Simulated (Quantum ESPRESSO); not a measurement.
# AlP (F-43m): cell and dielectric tensors by ph.x

Aim: the relaxed cell of AlP (F-43m) and its electronic and static dielectric tensors, which screen a charged defect from its periodic copies.

Program: Quantum ESPRESSO 7.5. Level of theory: Quantum ESPRESSO plane-wave DFT, PBEsol, GBRV 1.5 PBEsol potentials. Results are calculated unless marked as measured.

## (1) The starting structure

The structure is cubic, space group F-43m (No. 216). The conventional cell has a = 5.473 Å, b = 5.473 Å, c = 5.473 Å, α = 90.00°, β = 90.00°, γ = 90.00°. Nearest to Al lie 4 P at 2.37 Å. P has 4 Al at 2.37 Å nearest. Farther neighbours are not listed.

## (2) Relaxing cell and atoms

Linear response needs a structure at rest, so cell and atoms are relaxed first, and a last SCF run takes the basis of the final cell.

The input, pw.in:

```
&CONTROL
  calculation = 'vc-relax'
  prefix = 'pwscf'
  outdir = './tmp'
  pseudo_dir = './pseudo'
  tprnfor = .true.
  tstress = .true.
  disk_io = 'low'
  nstep = 70
  forc_conv_thr = 0.00019
  etot_conv_thr = 0.0001
/
&SYSTEM
  ibrav = 0
  A = 3.86997236
  nat = 2
  ntyp = 2
  ecutwfc = 40
  ecutrho = 324
  nbnd = 8
  occupations = 'fixed'
/
&ELECTRONS
  conv_thr = 2d-09
  electron_maxstep = 100
  mixing_beta = 0.5
/
&IONS
  ion_dynamics = 'bfgs'
/
&CELL
  press_conv_thr = 0.3
/
ATOMIC_SPECIES
Al    26.9815 al_pbesol_v1.uspp.F.UPF
P     30.9738 p_pbesol_v1.5.uspp.F.UPF
CELL_PARAMETERS alat
   0.0000000000    0.7071067815    0.7071067815
   0.7071067815    0.0000000000    0.7071067815
   0.7071067815    0.7071067815    0.0000000000
ATOMIC_POSITIONS alat
Al     0.0000000000    0.0000000000    0.0000000000
P      0.3535533908    0.3535533908    0.3535533908
K_POINTS automatic
8 8 8 0 0 0
```

The run is started by

```
> OMP_NUM_THREADS=1 mpirun -n 4 pw.x -nk 4 -in pw.in > pw.out
```

Output:

```text
[shortened: banners, details of potentials and solvers, and blank lines are left out]
     Message from routine setup:
     using ibrav=0 with symmetry is DISCOURAGED, use correct ibrav instead
     K-points division:     npool     =       4
     G-vector sticks info
     bravais-lattice index     =            0
     lattice parameter (alat)  =       7.3132  a.u.
     unit-cell volume          =     276.5701 (a.u.)^3
     number of atoms/cell      =            2
     number of atomic types    =            2
     number of electrons       =         8.00
     number of Kohn-Sham states=            8
     kinetic-energy cutoff     =      40.0000  Ry
     charge density cutoff     =     324.0000  Ry
     scf convergence threshold =      2.0E-09
     mixing beta               =       0.5000
     number of iterations used =            8  plain     mixing
     energy convergence thresh.=      1.0E-04
     force convergence thresh. =      1.9E-04
     press convergence thresh. =      3.0E-01
     Exchange-correlation= SLA  PW   PSX  PSC
                           (   1   4  10   8   0   0   0)
     nstep                     =           70
     crystal axes: (cart. coord. in units of alat)
               a(1) = (   0.000000   0.707107   0.707107 )
               a(2) = (   0.707107   0.000000   0.707107 )
               a(3) = (   0.707107   0.707107   0.000000 )
     PseudoPot. # 1 for Al read from file:
     al_pbesol_v1.uspp.F.UPF
     Pseudo is Ultrasoft + core correction, Zval =  3.0
[...]
PseudoPot. # 2 for P  read from file:
     p_pbesol_v1.5.uspp.F.UPF
     Pseudo is Ultrasoft + core correction, Zval =  5.0
[...]
atomic species   valence    mass     pseudopotential
     Al                3.00    26.98150     Al( 1.00)
     P                 5.00    30.97380     P ( 1.00)
     24 Sym. Ops. (no inversion) found
     site n.     atom                  positions (alat units)
         1        Al     tau(   1) = (   0.0000000   0.0000000   0.0000000  )
         2        P      tau(   2) = (   0.3535534   0.3535534   0.3535534  )
     number of k points=    29
                       cart. coord. in units 2pi/alat
        k(    1) = (   0.0000000   0.0000000   0.0000000), wk =   0.0039062
        k(    2) = (   0.0883883   0.0883883  -0.0883883), wk =   0.0312500
[...]
Dense  grid:    27317 G-vectors     FFT dimensions: (  45,  45,  45)
     Smooth grid:     9409 G-vectors     FFT dimensions: (  30,  30,  30)
     starting charge       7.9975, renormalised to       8.0000
     Self-consistent Calculation
     iteration #  1     ecut=    40.00 Ry     beta= 0.50
     total energy              =     -22.21531478 Ry
     estimated scf accuracy    <       0.08724297 Ry
     iteration #  2     ecut=    40.00 Ry     beta= 0.50
[...]
total energy              =     -22.22739523 Ry
     estimated scf accuracy    <       0.00000004 Ry
     iteration #  7     ecut=    40.00 Ry     beta= 0.50
[...]
k = 0.0000 0.0000 0.0000 (  1243 PWs)   bands (ev):
    -6.6160   4.8935   4.8935   4.8935   8.0013   9.3652   9.3652   9.3652
          k = 0.0884 0.0884-0.0884 (  1209 PWs)   bands (ev):
    -6.4436   3.6477   4.7425   4.7425   8.4489   9.6489   9.6489   9.8608
     [... the bands of further k-points are left out ...]
     highest occupied, lowest unoccupied level (ev):     4.8935    6.3486
!    total energy              =     -22.22739530 Ry
     estimated scf accuracy    <          5.9E-10 Ry
[...]
convergence has been achieved in   7 iterations
     Forces acting on atoms (cartesian axes, Ry/au):
     atom    1 type  1   force =     0.00000000   -0.00000000   -0.00000000
     atom    2 type  2   force =     0.00000000    0.00000000    0.00000000
     Total force =     0.000000     Total SCF correction =     0.000000
          total   stress  (Ry/bohr**3)                   (kbar)     P=       -2.55
  -0.00001736   0.00000000   0.00000000           -2.55        0.00        0.00
   0.00000000  -0.00001736   0.00000000            0.00       -2.55        0.00
[...]
number of scf cycles    =   1
     number of bfgs steps    =   0
     enthalpy           new  =     -22.2273952963 Ry
     new trust radius        =       0.0014431110 bohr
[...]
new unit-cell volume =    276.21024 a.u.^3 (    40.93014 Ang^3 )
[...]
CELL_PARAMETERS (alat=  7.31318787)
   0.000000000   0.706799984   0.706799984
   0.706799984   0.000000000   0.706799984
[...]
ATOMIC_POSITIONS (alat)
Al               0.0000000000       -0.0000000000       -0.0000000000
P                0.3533999919        0.3533999919        0.3533999919
[...]
Self-consistent Calculation
[...]
k = 0.0000 0.0000 0.0000 (  1243 PWs)   bands (ev):
[...]
k = 0.0885 0.0885-0.0885 (  1209 PWs)   bands (ev):
[...]
[... the bands of further k-points are left out ...]
     highest occupied, lowest unoccupied level (ev):     4.9217    6.3710
!    total energy              =     -22.22740239 Ry
[...]
convergence has been achieved in   5 iterations
     Forces acting on atoms (cartesian axes, Ry/au):
[...]
Total force =     0.000000     Total SCF correction =     0.000000
          total   stress  (Ry/bohr**3)                   (kbar)     P=        0.00
[...]
bfgs converged in   3 scf cycles and   2 bfgs steps
[...]
End of BFGS Geometry Optimization
     Final enthalpy           =     -22.2274023876 Ry
[...]
new unit-cell volume =    275.75345 a.u.^3 (    40.86245 Ang^3 )
[...]
CELL_PARAMETERS (alat=  7.31318787)
[...]
ATOMIC_POSITIONS (alat)
[...]
Self-consistent Calculation
[...]
End of self-consistent calculation
          k = 0.0000 0.0000 0.0000 (  1243 PWs)   bands (ev):
    -6.6050   4.9217   4.9217   4.9217   8.0542   9.3973   9.3973   9.3973
          k = 0.0885 0.0885-0.0885 (  1203 PWs)   bands (ev):
    -6.4319   3.6749   4.7703   4.7703   8.4943   9.6818   9.6818   9.9008
     [... the bands of further k-points are left out ...]
     highest occupied, lowest unoccupied level (ev):     4.9217    6.3710
!    total energy              =     -22.22740182 Ry
[...]
The total energy is the sum of the following terms:
     one-electron contribution =       3.49519428 Ry
     hartree contribution      =       1.83179028 Ry
     xc contribution           =     -10.13863378 Ry
     ewald contribution        =     -17.41575260 Ry
     convergence has been achieved in  10 iterations
     Forces acting on atoms (cartesian axes, Ry/au):
     atom    1 type  1   force =     0.00000000   -0.00000000    0.00000000
     atom    2 type  2   force =    -0.00000000    0.00000000   -0.00000000
     Total force =     0.000000     Total SCF correction =     0.000000
          total   stress  (Ry/bohr**3)                   (kbar)     P=        0.00
   0.00000002  -0.00000000  -0.00000000            0.00       -0.00       -0.00
  -0.00000000   0.00000002  -0.00000000           -0.00        0.00       -0.00
[...]
JOB DONE.
```

The job ended after 8.5 s (4 MPI ranks of Arm Neoverse V1, shared host; peak memory 0.32 GiB; 34 s of CPU time).

The volume goes from 40.98 to 40.86 Å³, a change of -0.3 %.

## (3) Response to a field and to displacements

After an SCF run on the relaxed cell, ph.x solves the response to a uniform field (electronic tensor, Born charges) and to each displacement at the zone centre; dynmat.x imposes the sum rule and adds the polar modes' share, which gives the static tensor.

The input, pw.in:

```
&CONTROL
  calculation = 'scf'
  prefix = 'pwscf'
  outdir = './tmp'
  pseudo_dir = './pseudo'
  tprnfor = .true.
  disk_io = 'low'
/
&SYSTEM
  ibrav = 0
  A = 3.86615966
  nat = 2
  ntyp = 2
  ecutwfc = 40
  ecutrho = 324
  nbnd = 8
  occupations = 'fixed'
/
&ELECTRONS
  conv_thr = 2d-09
  electron_maxstep = 100
  mixing_beta = 0.5
/
ATOMIC_SPECIES
Al    26.9815 al_pbesol_v1.uspp.F.UPF
P     30.9738 p_pbesol_v1.5.uspp.F.UPF
CELL_PARAMETERS alat
   0.0000000000    0.7071067820    0.7071067820
   0.7071067820    0.0000000000    0.7071067820
   0.7071067820    0.7071067820    0.0000000000
ATOMIC_POSITIONS alat
Al     0.0000000000    0.0000000000    0.0000000000
P      0.3535533911    0.3535533911    0.3535533911
K_POINTS automatic
8 8 8 0 0 0
```

The input, ph.in:

```
dielectric tensors
&INPUTPH
  prefix = 'pwscf'
  outdir = './tmp'
  tr2_ph = 1d-15
  epsil = .true.
  trans = .true.
  fildyn = 'dyn'
  alpha_mix(1) = 0.5
/
0.0 0.0 0.0
```

The input, dynmat.in:

```
&INPUT
  fildyn = 'dyn'
  asr = 'crystal'
  lperm = .true.
/
```

The run is started by

```
> OMP_NUM_THREADS=1 mpirun -n 4 pw.x -nk 4 -in pw.in > pw.out
> OMP_NUM_THREADS=1 mpirun -n 4 ph.x -nk 4 -in ph.in > ph.out
> OMP_NUM_THREADS=1 dynmat.x -in dynmat.in > dynmat.out
```

Output:

```text
[shortened: banners, details of potentials and solvers, and blank lines are left out]
[banner, memory and clock lines left out]
     ./tmp/pwscf.save/
     IMPORTANT: XC functional enforced from input :
     Exchange-correlation= PBESOL
                           (   1   4  10   8   0   0   0)
     Any further DFT definition will be discarded
     Please, verify this is what you really want
     G-vector sticks info
     Number and degeneracy of irreps per q-point
       N         xq(1)         xq(2)         xq(3)   N irreps
       1   0.000000000   0.000000000   0.000000000       2
        3   3
     Calculation of q =    0.0000000   0.0000000   0.0000000
     dielectric tensors
     bravais-lattice index     =            0
     lattice parameter (alat)  =       7.3060  a.u.
     unit-cell volume          =     275.7535 (a.u.)^3
     number of atoms/cell      =            2
     number of atomic types    =            2
     kinetic-energy cut-off    =      40.0000  Ry
     charge density cut-off    =     324.0000  Ry
     convergence threshold     =      1.0E-15
     beta                      =       0.5000
     number of iterations used =            4
     Exchange-correlation= PBESOL
                           (   1   4  10   8   0   0   0)
     crystal axes: (cart. coord. in units of alat)
               a(1) = (  0.0000  0.7071  0.7071 )
               a(2) = (  0.7071  0.0000  0.7071 )
               a(3) = (  0.7071  0.7071  0.0000 )
     Atoms inside the unit cell:
     site n.  atom      mass           positions (alat units)
        1  Al     26.9815   tau(    1) = (    0.00000    0.00000    0.00000  )
        2  P      30.9738   tau(    2) = (    0.35355    0.35355    0.35355  )
     Computing dynamical matrix for
                    q = (   0.0000000   0.0000000   0.0000000 )
     25 Sym.Ops. (with q -> -q+G )
     G cutoff =  438.0691  (  27317 G-vectors)     FFT grid: ( 45, 45, 45)
     G cutoff =  216.3304  (   9409 G-vectors)  smooth grid: ( 30, 30, 30)
     number of k points=    29
                       cart. coord. in units 2pi/alat
        k(    1) = (   0.0000000   0.0000000   0.0000000), wk =   0.0039062
        k(    2) = (   0.0883883   0.0883883  -0.0883883), wk =   0.0312500
[...]
PseudoPot. # 1 for Al read from file:
     al_pbesol_v1.uspp.F.UPF
     Pseudo is Ultrasoft + core correction, Zval =  3.0
[...]
PseudoPot. # 2 for P  read from file:
     p_pbesol_v1.5.uspp.F.UPF
     Pseudo is Ultrasoft + core correction, Zval =  5.0
[...]
Mode symmetry, T_d (-43m)  point group:
     Electric field:
     Dielectric constant
     Born effective charges as d Force / d E
     Atomic displacements:
     There are    2 irreducible representations
     Representation     1      3 modes -  To be done
     Representation     2      3 modes -  To be done
     Alpha used in Ewald sum =   2.8000
     Electric Fields Calculation
      thresh= 1.000E-02 alpha_mix =  0.500 |ddv_scf|^2 =  2.135E-07
      thresh= 4.620E-05 alpha_mix =  0.500 |ddv_scf|^2 =  4.263E-09
      thresh= 6.529E-06 alpha_mix =  0.500 |ddv_scf|^2 =  6.093E-10
      thresh= 2.468E-06 alpha_mix =  0.500 |ddv_scf|^2 =  3.862E-12
      thresh= 1.965E-07 alpha_mix =  0.500 |ddv_scf|^2 =  7.309E-14
      thresh= 2.704E-08 alpha_mix =  0.500 |ddv_scf|^2 =  1.897E-15
      thresh= 4.356E-09 alpha_mix =  0.500 |ddv_scf|^2 =  6.730E-17
     End of electric fields calculation
          Dielectric constant in cartesian axis
          (       8.581724298       0.000000000       0.000000000 )
          (       0.000000000       8.581724298       0.000000000 )
          (       0.000000000       0.000000000       8.581724298 )
          Effective charges (d Force / dE) in cartesian axis without acoustic sum rule applied (asr)
           atom    1  Al    Mean Z*:        2.21903
      Ex  (        2.21903       -0.00000        0.00000 )
      Ey  (       -0.00000        2.21903       -0.00000 )
      Ez  (        0.00000       -0.00000        2.21903 )
           atom    2  P     Mean Z*:       -2.26901
      Ex  (       -2.26901        0.00000        0.00000 )
      Ey  (        0.00000       -2.26901       -0.00000 )
      Ez  (        0.00000       -0.00000       -2.26901 )
          Effective charges Sum: Mean:       -0.04998
             -0.04998        0.00000        0.00000
              0.00000       -0.04998       -0.00000
[...]
Effective charges (d Force / dE) in cartesian axis with asr applied:
           atom    1  Al    Mean Z*:        2.24402
      E*x (        2.24402       -0.00000       -0.00000 )
      E*y (       -0.00000        2.24402        0.00000 )
      E*z (       -0.00000        0.00000        2.24402 )
           atom    2  P     Mean Z*:       -2.24402
      E*x (       -2.24402        0.00000        0.00000 )
      E*y (        0.00000       -2.24402       -0.00000 )
      E*z (        0.00000       -0.00000       -2.24402 )
     Representation #   1 modes #   1   2   3
     Self-consistent Calculation
[...]
Self-consistent Calculation
      thresh= 1.000E-02 alpha_mix =  0.500 |ddv_scf|^2 =  7.678E-09
      thresh= 8.762E-06 alpha_mix =  0.500 |ddv_scf|^2 =  1.788E-09
      thresh= 4.229E-06 alpha_mix =  0.500 |ddv_scf|^2 =  1.124E-11
      thresh= 3.352E-07 alpha_mix =  0.500 |ddv_scf|^2 =  4.005E-13
      thresh= 6.328E-08 alpha_mix =  0.500 |ddv_scf|^2 =  2.367E-14
      thresh= 1.538E-08 alpha_mix =  0.500 |ddv_scf|^2 =  2.935E-16
     End of self-consistent calculation
     Convergence has been achieved
     Number of q in the star =    1
     List of q in the star:
          1   0.000000000   0.000000000   0.000000000
          Dielectric constant in cartesian axis
          (       8.581724298       0.000000000       0.000000000 )
          (       0.000000000       8.581724298       0.000000000 )
          (       0.000000000       0.000000000       8.581724298 )
          Effective charges (d Force / dE) in cartesian axis without acoustic sum rule applied (asr)
           atom    1  Al    Mean Z*:        2.21903
      Ex  (        2.21903       -0.00000        0.00000 )
      Ey  (       -0.00000        2.21903       -0.00000 )
      Ez  (        0.00000       -0.00000        2.21903 )
           atom    2  P     Mean Z*:       -2.26901
      Ex  (       -2.26901        0.00000        0.00000 )
      Ey  (        0.00000       -2.26901       -0.00000 )
      Ez  (        0.00000       -0.00000       -2.26901 )
          Effective charges Sum: Mean:       -0.04998
             -0.04998        0.00000        0.00000
              0.00000       -0.04998       -0.00000
[...]
Effective charges (d Force / dE) in cartesian axis with asr applied:
           atom    1  Al    Mean Z*:        2.24402
      E*x (        2.24402       -0.00000       -0.00000 )
      E*y (       -0.00000        2.24402        0.00000 )
      E*z (       -0.00000        0.00000        2.24402 )
           atom    2  P     Mean Z*:       -2.24402
      E*x (       -2.24402        0.00000        0.00000 )
      E*y (        0.00000       -2.24402       -0.00000 )
      E*z (        0.00000       -0.00000       -2.24402 )
     Diagonalizing the dynamical matrix
     q = (    0.000000000   0.000000000   0.000000000 )
 **************************************************************************
     freq (    1) =      -0.103160 [THz] =      -3.441052 [cm-1]
     freq (    2) =      -0.103160 [THz] =      -3.441052 [cm-1]
     freq (    3) =      -0.103160 [THz] =      -3.441052 [cm-1]
     freq (    4) =      13.042200 [THz] =     435.040953 [cm-1]
     freq (    5) =      13.042200 [THz] =     435.040953 [cm-1]
     freq (    6) =      13.042200 [THz] =     435.040953 [cm-1]
 **************************************************************************
     Mode symmetry, T_d (-43m)  point group:
     freq (   1-   3) =         -3.4  [cm-1]   --> T_2  G_15 P_4   I+R
     freq (   4-   6) =        435.0  [cm-1]   --> T_2  G_15 P_4   I+R
     INITIALIZATION:
     DIELECTRIC CONSTANT AND EFFECTIVE CHARGES:
     DYNAMICAL MATRIX:
      Additional routines
```

Elapsed: 34 s, on 4 MPI ranks; peak memory 0.44 GiB; 2.3 min of CPU time.

dynmat.x ends with

```
# mode   [cm-1]    [THz]      IR
    1      0.00    0.0000    0.0000
    2      0.00    0.0000    0.0000
    3      0.00    0.0000    0.0000
    4    435.05   13.0423    8.0566
    5    435.05   13.0423    8.0566
    6    435.05   13.0423    8.0566

Electronic dielectric permittivity tensor (relative, adimensional)
         8.581724    0.000000    0.000000
         0.000000    8.581724    0.000000
         0.000000    0.000000    8.581724

 ... with zone-center polar mode contributions
        10.803570    0.000000    0.000000
         0.000000   10.803570    0.000000
         0.000000    0.000000   10.803570
```

Electronic dielectric tensor:

```
8.58 0.00 0.00
0.00 8.58 0.00
0.00 0.00 8.58
```

Static dielectric tensor:

```
10.80  0.00  0.00
 0.00 10.80  0.00
 0.00  0.00 10.80
```

Optical modes at the zone centre without the long-range field (cm⁻¹): 435, 435, 435.

## (4) Results

```json
{"electronic dielectric constant, mean": "8.58", "static dielectric constant, mean": "10.80", "lowest optical mode": "435 cm⁻¹", "highest optical mode without the long-range field": "435 cm⁻¹"}
```

The electrons alone screen by 8.58 on average and the ions raise this to 10.80, so the ions give 21 % of the static constant. All optical modes are real, so the cell is stable against zone-centre distortions; other wavevectors weren't tested. A semilocal functional tends to give too large an electronic constant, the mesh wasn't converged for it, and all is harmonic and at 0 K.

[Logs are printed without paths, hosts, clocks, repeated set-up lines and the standing remarks that a program may print on its own settings, such as how far it seeks lower states.]

[Hosts, paths, dates, database ids (printed as entryN), source tags and the programs' standing remarks are cut or masked in the printed files.]
